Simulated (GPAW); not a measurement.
Two runs for the Li K edge of atom 4 in LiCuO2 (C2/m). Run A: GPAW, LDA + U (Cu 7 eV), full core hole (charged cell), 16-atom cell with 5.4 Å between holes, 3×3×3 k points, dipole transitions, Gaussian full width 0.9 eV up to 4 eV, rising linearly to 3.5 eV at 25 eV. Run B differs in one choice.

Energy from the lowest empty level; intensity scaled to a mean of 1 over the first 20 eV:

```
E (eV)     A     B
  -2.0  0.00  0.00
  -1.4  0.00  0.00
  -0.8  0.00  0.00
  -0.2  0.08  0.08
   0.4  0.20  0.21
   1.0  0.11  0.12
   1.6  0.02  0.02
   2.2  0.00  0.00
   2.8  0.00  0.00
   3.4  0.00  0.00
   4.0  0.01  0.00
   4.6  0.11  0.06
   5.2  0.44  0.34
   5.8  1.17  1.01
   6.4  1.90  1.68
   7.0  2.14  1.92
   7.6  2.42  2.16
   8.2  3.09  2.74
   8.8  3.55  3.36
   9.4  3.17  3.42
  10.0  2.37  2.76
  10.6  1.83  2.05
  11.2  1.43  1.59
  11.8  1.04  1.20
  12.4  0.80  0.89
  13.0  0.81  0.78
  13.6  0.92  0.84
  14.2  0.97  0.94
  14.8  0.90  0.95
  15.4  0.76  0.86
  16.0  0.62  0.72
  16.6  0.50  0.59
  17.2  0.41  0.47
  17.8  0.36  0.39
  18.4  0.35  0.35
  19.0  0.36  0.34
  19.6  0.38  0.36
  20.2  0.39  0.37
  20.8  0.38  0.38
  21.4  0.38  0.38
  22.0  0.39  0.38
  22.6  0.40  0.38
  23.2  0.41  0.39
  23.8  0.42  0.40
  24.4  0.41  0.40
  25.0  0.40  0.40
  25.6  0.38  0.38
  26.2  0.38  0.37
  26.8  0.38  0.36
  27.4  0.38  0.35
  28.0  0.39  0.36
  28.6  0.41  0.36
  29.2  0.42  0.37
  29.8  0.43  0.39
  30.4  0.44  0.40
  31.0  0.44  0.41
  31.6  0.45  0.41
```

What was changed?
a) the volume of the cell
b) the plane-wave cutoff
c) the size of the supercell
d) the k mesh of the field

(a): run B changes the volume scale from 1 to 0.94. Against the first run the r.m.s. difference is 10 %. The highest intensity below 16 eV goes from 8.8 eV (3.55) to 9.1 eV (3.49). Other settings could leave a like mark; this is the one that was changed.

What the underlying runs cost (GPAW, LDA+U, spin-polarised, LiCuO2, cutoff 500 eV), all on 2 MPI ranks of Arm Neoverse V1, shared host:

| run | atoms | k-mesh | spectrum's k-mesh | empty bands | core hole | wall time |
| --- | --- | --- | --- | --- | --- | --- |
| SCF | 4 | 10×10×5 | – | – | – | 84 s |
| core-level spectrum | 16 | 3×3×3 | 3×3×3 | 91 | FCH | 5.1 min |
| core-level spectrum | 16 | 3×3×3 | 3×3×3 | 86 | FCH | 3.4 min |

[Banner, clock and machine lines of the logs are left out without a mark of their own.]

[Logs are printed without paths, hosts, clocks, repeated set-up lines and the standing remarks that a program may print on its own settings, such as how far it seeks lower states.]

[Hosts, paths, dates, database ids (printed as entryN), source tags and the programs' standing remarks are cut or masked in the printed files.]

[Lists of maxima count a maximum above −3 eV only where it reaches 4 % of the highest in the window and stands out from its surroundings by 2 % of it (1.5 % where it reaches 55 %); shoulders and weaker maxima are passed over, and of the rest the first, up to two pre-edge ones and the few strongest are named.]
